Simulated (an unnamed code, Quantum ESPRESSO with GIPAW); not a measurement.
# C_Q, η_Q and the second-order shift of 17O in Li2CO3

A plane-wave PAW calculation (PBEsol, the unnamed code) gives this electric field gradient, in 10²¹ V/m² and Cartesian axes, at one O site of Li2CO3 (atom 1; bound to CLi4; site symmetry m2m):

```
     -6.3742      -10.7266        0.0000
    -10.7266        6.0118        0.0000
      0.0000        0.0000        0.3625
```

17O has spin 5/2, Q = -0.02558 barn and |γ|/2π = 5.7742 MHz/T. The cell is the P6_3/mcm form of a database entry, atoms relaxed, static and at 0 K. The PAW files were made for PBE.

**Task.** Find C_Q, η_Q and ν_Q, and the shift and width of the central transition under fast MAS at 11.7 T and 18.8 T.

1. The tensor is symmetric and traceless. Its eigenvalues, ordered by size, are V_xx = 0.3625, V_yy = 12.2048 and V_zz = -12.5672.

2. η_Q = (V_xx − V_yy)/V_zz = 0.942.

3. C_Q = eQV_zz/h. One unit of 10²¹ V/m² with one barn gives 24.18 MHz, so C_Q = 24.18 × −0.02558 × −12.5672 = 7.773 MHz. A spectrum shows its size, not its sign.

4. ν_Q = 3C_Q/[2I(2I−1)] = 1.166 MHz in size, and P_Q = |C_Q|√(1 + η²/3) = 8.849 MHz.

5. The resonances lie at ν0 = 67.56 and 108.56 MHz, so ν_Q/ν0 is 0.017 at most and second order holds. The centre of gravity moves by δ_Q = −(3/40)(P_Q/ν0)² F × 10⁶ ppm, with F = [I(I+1) − 3/4]/[I²(2I−1)²] = 0.08: -103 ppm at 11.7 T and -39.9 ppm at 18.8 T.

6. Summing the second-order term over orientations gives a full width of 228 ppm (15 kHz) and 88.2 ppm (9.6 kHz). In ppm both fall as 1/B²: (11.7/18.8)² = 0.387. The spinning rate must pass the static width for this shape to show cleanly.

The run (unnamed code, SCF and fields at the nuclei, PBEsol, Li2CO3, 12 atoms, k-mesh 5×5×4, cutoff 420 eV) took 1.4 s on 4 threads of Arm Neoverse V1, shared host.

[Banner, clock, file and message-heading lines were taken out of the pw.x and gipaw.x logs.]

[Logs are printed without paths, hosts, clocks, repeated set-up lines and the standing remarks that a program may print on its own settings, such as how far it seeks lower states.]

[Hosts, paths, dates, database ids (printed as entryN), source tags and the programs' standing remarks are cut or masked in the printed files.]

[This study's Quantum ESPRESSO runs used a patched development version (8.0dev).]
